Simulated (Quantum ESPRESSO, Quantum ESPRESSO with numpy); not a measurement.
# AlAs: band edges against volume, part 2 of 2

How do the gap and the masses of AlAs follow its volume? The cell was relaxed beforehand at this level; its volume lies 1.0 % over that of the starting entry.

Quantum ESPRESSO 7.5; DFT PBEsol, scalar-relativistic, plane waves, GBRV ultrasoft pseudopotentials.

So far, gap (eV): step 4 (band edges, V/V0 = 1) 1.33; step 8 (cell volume +2.0 %) 1.36; step 10 (cell volume -4.0 %) 1.26; step 12 (cell volume +4.0 %) 1.39; step 14 (cell volume -6.0 %) 1.22.

**16. Band edges, V/V0 = 1.06**

bands.in

```
&control
  verbosity = 'high'
   calculation = 'bands'
   prefix = 'x'
   outdir = './tmp'
   pseudo_dir = './pseudo'
/
&system
  nbnd = 12
   ibrav = 0
   nat = 2
   ntyp = 2
   ecutwfc = 40.0
   ecutrho = 240.0
   occupations = 'smearing'
   smearing = 'gaussian'
   degauss = 0.001
/
&electrons
  diago_full_acc = .true.
  diago_thr_init = 1.0d-9
   conv_thr = 1.0d-10
   mixing_beta = 0.7
   electron_maxstep = 100
/
ATOMIC_SPECIES
 Al     26.9815  Al.upf
 As     74.9216  As.upf
CELL_PARAMETERS angstrom
     0.000000000    2.895626574    2.895626574
     2.895626574    0.000000000    2.895626574
     2.895626574    2.895626574    0.000000000
ATOMIC_POSITIONS crystal
 Al     0.000000000   0.000000000   0.000000000
 As     0.750000000   0.750000000   0.750000000
K_POINTS crystal
 159
   0.000000000  0.500000000  0.500000000 1
   0.000000000  0.518434131  0.518434131 1
   0.018434131  0.500000000  0.518434131 1
   0.018434131  0.518434131  0.500000000 1
   0.013034899  0.513034899  0.526069799 1
  -0.013034899  0.513034899  0.500000000 1
   0.013034899  0.526069799  0.513034899 1
  -0.013034899  0.500000000  0.513034899 1
      [... 151 more points cut here ...]
```

Command:

```bash
OMP_NUM_THREADS=1 mpirun -n 3 pw.x -nk 3 -in bands.in > bands.out
```

Run time: 16 s. Hardware: 3 MPI ranks of Intel Xeon at 2.80GHz (Skylake/Cascade Lake), shared host; peak memory 0.18 GiB; 48 s of CPU time.

Principal masses from central differences at 0.008 and 0.03 1/Å; none where several bands meet, where no mass tensor could be fitted or where the gap at the point is too small for a parabola; 0.04 and 0.08 1/Å away from Γ, extrapolated to zero step, since the plane-wave count jumps with k. Band extrema:

```csv
band,point,k1,k2,k3,valleys in the zone,degeneracy,E - E_VBM (eV),direct gap there (eV),m1 (m_e),m2 (m_e),m3 (m_e),DOS mass of one valley (m_e),conductivity mass (m_e),non-parabolicity (1/eV)
conduction,X,0,0.5,0.5,3,1,1.423,3.474,0.241,0.241,0.909,0.375,0.319,-
conduction,Γ,0,0,0,1,1,1.426,1.426,0.0865,0.0865,0.0865,0.0865,0.0865,0.79
valence,Γ,0,0,0,1,3,0,1.426,-,-,-,-,-,-
```

The gap is 1.423 eV, +94 meV against the first member of the series.

**17. Cell, V/V0 = 0.91**

The cell differs from the one that the last finished run ended in (a 4.095 → 3.892 Å, b 4.095 → 3.892 Å, c 4.095 → 3.892 Å).

scf.in

```
&control
   calculation = 'scf'
   prefix = 'x'
   outdir = './tmp'
   pseudo_dir = './pseudo'
   tprnfor = .true.
   tstress = .true.
/
&system
   ibrav = 0
   nat = 2
   ntyp = 2
   ecutwfc = 40.0
   ecutrho = 240.0
   occupations = 'smearing'
   smearing = 'gaussian'
   degauss = 0.001
/
&electrons
   conv_thr = 1.0d-10
   mixing_beta = 0.7
   electron_maxstep = 100
/
ATOMIC_SPECIES
 Al     26.9815  Al.upf
 As     74.9216  As.upf
CELL_PARAMETERS angstrom
     0.000000000    2.752037808    2.752037808
     2.752037808    0.000000000    2.752037808
     2.752037808    2.752037808    0.000000000
ATOMIC_POSITIONS crystal
 Al     0.000000000   0.000000000   0.000000000
 As     0.750000000   0.750000000   0.750000000
K_POINTS automatic
 6 6 6 0 0 0
```

Command:

```bash
OMP_NUM_THREADS=1 mpirun -n 3 pw.x -nk 3 -in scf.in > scf.out
```

It took 3.7 s on 3 MPI ranks; peak memory 0.18 GiB; 10 s of CPU time.

The pressure is 8.35 GPa.

The run ends at a pressure of 8.35 GPa.

**18. Band edges, V/V0 = 0.91**

bands.in

```
&control
  verbosity = 'high'
   calculation = 'bands'
   prefix = 'x'
   outdir = './tmp'
   pseudo_dir = './pseudo'
/
&system
  nbnd = 12
   ibrav = 0
   nat = 2
   ntyp = 2
   ecutwfc = 40.0
   ecutrho = 240.0
   occupations = 'smearing'
   smearing = 'gaussian'
   degauss = 0.001
/
&electrons
  diago_full_acc = .true.
  diago_thr_init = 1.0d-9
   conv_thr = 1.0d-10
   mixing_beta = 0.7
   electron_maxstep = 100
/
ATOMIC_SPECIES
 Al     26.9815  Al.upf
 As     74.9216  As.upf
CELL_PARAMETERS angstrom
     0.000000000    2.752037808    2.752037808
     2.752037808    0.000000000    2.752037808
     2.752037808    2.752037808    0.000000000
ATOMIC_POSITIONS crystal
 Al     0.000000000   0.000000000   0.000000000
 As     0.750000000   0.750000000   0.750000000
K_POINTS crystal
 159
   0.000000000  0.500000000  0.500000000 1
   0.000000000  0.517520017  0.517520017 1
   0.017520017  0.500000000  0.517520017 1
   0.017520017  0.517520017  0.500000000 1
   0.012388523  0.512388523  0.524777045 1
  -0.012388523  0.512388523  0.500000000 1
   0.012388523  0.524777045  0.512388523 1
  -0.012388523  0.500000000  0.512388523 1
      [... 151 more points cut here ...]
```

Command:

```bash
OMP_NUM_THREADS=1 mpirun -n 3 pw.x -nk 3 -in bands.in > bands.out
```

Run time: 16 s. Hardware: 3 MPI ranks; peak memory 0.18 GiB; 47 s of CPU time.

Principal masses from central differences at 0.008 and 0.03 1/Å; none where several bands meet, where no mass tensor could be fitted or where the gap at the point is too small for a parabola; 0.04 and 0.08 1/Å away from Γ, extrapolated to zero step, since the plane-wave count jumps with k. Band extrema:

```csv
band,point,k1,k2,k3,valleys in the zone,degeneracy,E - E_VBM (eV),direct gap there (eV),m1 (m_e),m2 (m_e),m3 (m_e),DOS mass of one valley (m_e),conductivity mass (m_e),non-parabolicity (1/eV)
conduction,X,0,0.5,0.5,3,1,1.152,3.555,0.22,0.22,0.757,0.333,0.289,-
conduction,Γ,0,0,0,1,1,2.615,2.615,0.132,0.132,0.132,0.132,0.132,-
valence,Γ,0,0,0,1,3,0,2.615,-,-,-,-,-,-
```

The gap is 1.152 eV, -177 meV against the first member of the series.

**19. Cell, V/V0 = 0.88**

The cell differs from the one that the last finished run ended in (a 3.892 → 3.849 Å, b 3.892 → 3.849 Å, c 3.892 → 3.849 Å).

scf.in, as its differences from that of step 17:

```diff
@@ -27,5 +27,5 @@
 CELL_PARAMETERS angstrom
-     0.000000000    2.752037808    2.752037808
-     2.752037808    0.000000000    2.752037808
-     2.752037808    2.752037808    0.000000000
+     0.000000000    2.721457079    2.721457079
+     2.721457079    0.000000000    2.721457079
+     2.721457079    2.721457079    0.000000000
 ATOMIC_POSITIONS crystal
```

Command:

```bash
OMP_NUM_THREADS=1 mpirun -n 3 pw.x -nk 3 -in scf.in > scf.out
```

The job ended after 3.6 s (3 MPI ranks; peak memory 0.19 GiB).

The pressure is 12.14 GPa.

The run ends at a pressure of 12.14 GPa.

**20. Band edges, V/V0 = 0.88**

bands.in

```
&control
  verbosity = 'high'
   calculation = 'bands'
   prefix = 'x'
   outdir = './tmp'
   pseudo_dir = './pseudo'
/
&system
  nbnd = 12
   ibrav = 0
   nat = 2
   ntyp = 2
   ecutwfc = 40.0
   ecutrho = 240.0
   occupations = 'smearing'
   smearing = 'gaussian'
   degauss = 0.001
/
&electrons
  diago_full_acc = .true.
  diago_thr_init = 1.0d-9
   conv_thr = 1.0d-10
   mixing_beta = 0.7
   electron_maxstep = 100
/
ATOMIC_SPECIES
 Al     26.9815  Al.upf
 As     74.9216  As.upf
CELL_PARAMETERS angstrom
     0.000000000    2.721457079    2.721457079
     2.721457079    0.000000000    2.721457079
     2.721457079    2.721457079    0.000000000
ATOMIC_POSITIONS crystal
 Al     0.000000000   0.000000000   0.000000000
 As     0.750000000   0.750000000   0.750000000
K_POINTS crystal
 159
   0.000000000  0.500000000  0.500000000 1
   0.000000000  0.517325334  0.517325334 1
   0.017325334  0.500000000  0.517325334 1
   0.017325334  0.517325334  0.500000000 1
   0.012250861  0.512250861  0.524501722 1
  -0.012250861  0.512250861  0.500000000 1
   0.012250861  0.524501722  0.512250861 1
  -0.012250861  0.500000000  0.512250861 1
      [... 151 more points cut here ...]
```

Command:

```bash
OMP_NUM_THREADS=1 mpirun -n 3 pw.x -nk 3 -in bands.in > bands.out
```

The job ended after 15 s (3 MPI ranks; peak memory 0.19 GiB; 45 s of CPU time).

Principal masses from central differences at 0.008 and 0.03 1/Å; none where several bands meet, where no mass tensor could be fitted or where the gap at the point is too small for a parabola; 0.04 and 0.08 1/Å away from Γ, extrapolated to zero step, since the plane-wave count jumps with k. Band extrema:

```csv
band,point,k1,k2,k3,valleys in the zone,degeneracy,E - E_VBM (eV),direct gap there (eV),m1 (m_e),m2 (m_e),m3 (m_e),DOS mass of one valley (m_e),conductivity mass (m_e),non-parabolicity (1/eV)
conduction,X,0,0.5,0.5,3,1,1.082,3.568,0.216,0.216,0.732,0.324,0.282,-
conduction,Γ,0,0,0,1,1,2.89,2.89,0.141,0.141,0.141,0.141,0.141,-
valence,Γ,0,0,0,1,3,0,2.89,-,-,-,-,-,-
```

The gap is 1.082 eV, -247 meV against the first member of the series.

**21. The series**

This step: DFT PBEsol, scalar-relativistic, plane waves, GBRV ultrasoft pseudopotentials (Quantum ESPRESSO with numpy post-processing).

Volume imposed; symmetry fixes shape and sites; hole masses are thermal values and scatter by a few per cent. Series, by row:

```csv
V/V0,strain of the first free axis,strain of the second free axis,pressure (GPa),volume (Å³/atom),gap (eV),VBM,CBM,electron conductivity mass (m_e),hole conductivity mass (m_e)
0.88,-,-,12.14,20.16,1.082,Γ,X,0.282,0.433
0.91,-,-,8.35,20.84,1.152,Γ,X,0.289,0.446
0.94,-,-,5.12,21.53,1.216,Γ,X,0.295,0.494
0.96,-,-,3.23,21.99,1.256,Γ,X,0.299,0.503
0.98,-,-,1.53,22.45,1.293,Γ,X,0.303,0.511
1,-,-,0,22.91,1.329,Γ,X,0.307,0.517
1.02,-,-,-1.38,23.36,1.362,Γ,X,0.311,0.525
1.04,-,-,-2.61,23.82,1.393,Γ,X,0.315,0.533
1.06,-,-,-3.73,24.28,1.423,Γ,X,0.319,0.541
```

**22. Results**

```
V/V0 = 0.88 : gap 1.082 eV, electron conductivity mass 0.282 mₑ, pressure 12.1 GPa
V/V0 = 0.91 : gap 1.152 eV, electron conductivity mass 0.289 mₑ, pressure 8.3 GPa
V/V0 = 0.94 : gap 1.216 eV, electron conductivity mass 0.295 mₑ, pressure 5.1 GPa
V/V0 = 0.96 : gap 1.256 eV, electron conductivity mass 0.299 mₑ, pressure 3.2 GPa
V/V0 = 0.98 : gap 1.293 eV, electron conductivity mass 0.303 mₑ, pressure 1.5 GPa
V/V0 = 1    : gap 1.329 eV, electron conductivity mass 0.307 mₑ, pressure 0.0 GPa
V/V0 = 1.02 : gap 1.362 eV, electron conductivity mass 0.311 mₑ, pressure -1.4 GPa
V/V0 = 1.04 : gap 1.393 eV, electron conductivity mass 0.315 mₑ, pressure -2.6 GPa
V/V0 = 1.06 : gap 1.423 eV, electron conductivity mass 0.319 mₑ, pressure -3.7 GPa
```

What this shows: A parabola through the 5 volumes nearest rest with the conduction minimum at X gives dE_g/dlnV = 1.72 eV at V/V0 = 1, and the pressures give a bulk modulus of 73 GPa there, so the gap moves by -24 meV/GPa. The structure type is kept, and no dislocations or phase changes relieve the strain. Masses in the series are curvatures where the edge is a single band and thermal averages where it is degenerate or crowded, so they are not all alike in kind. Semilocal functionals usually give gaps that are too small, and light masses that are too light along with them. Spin–orbit coupling is left out, which can shift and split bands of the heavier elements.

[Launcher and loader lines and one remark on files are left out of these logs.]

[Logs are printed without paths, hosts, clocks, repeated set-up lines and the standing remarks that a program may print on its own settings, such as how far it seeks lower states.]

[Hosts, paths, dates, database ids (printed as entryN), source tags and the programs' standing remarks are cut or masked in the printed files.]
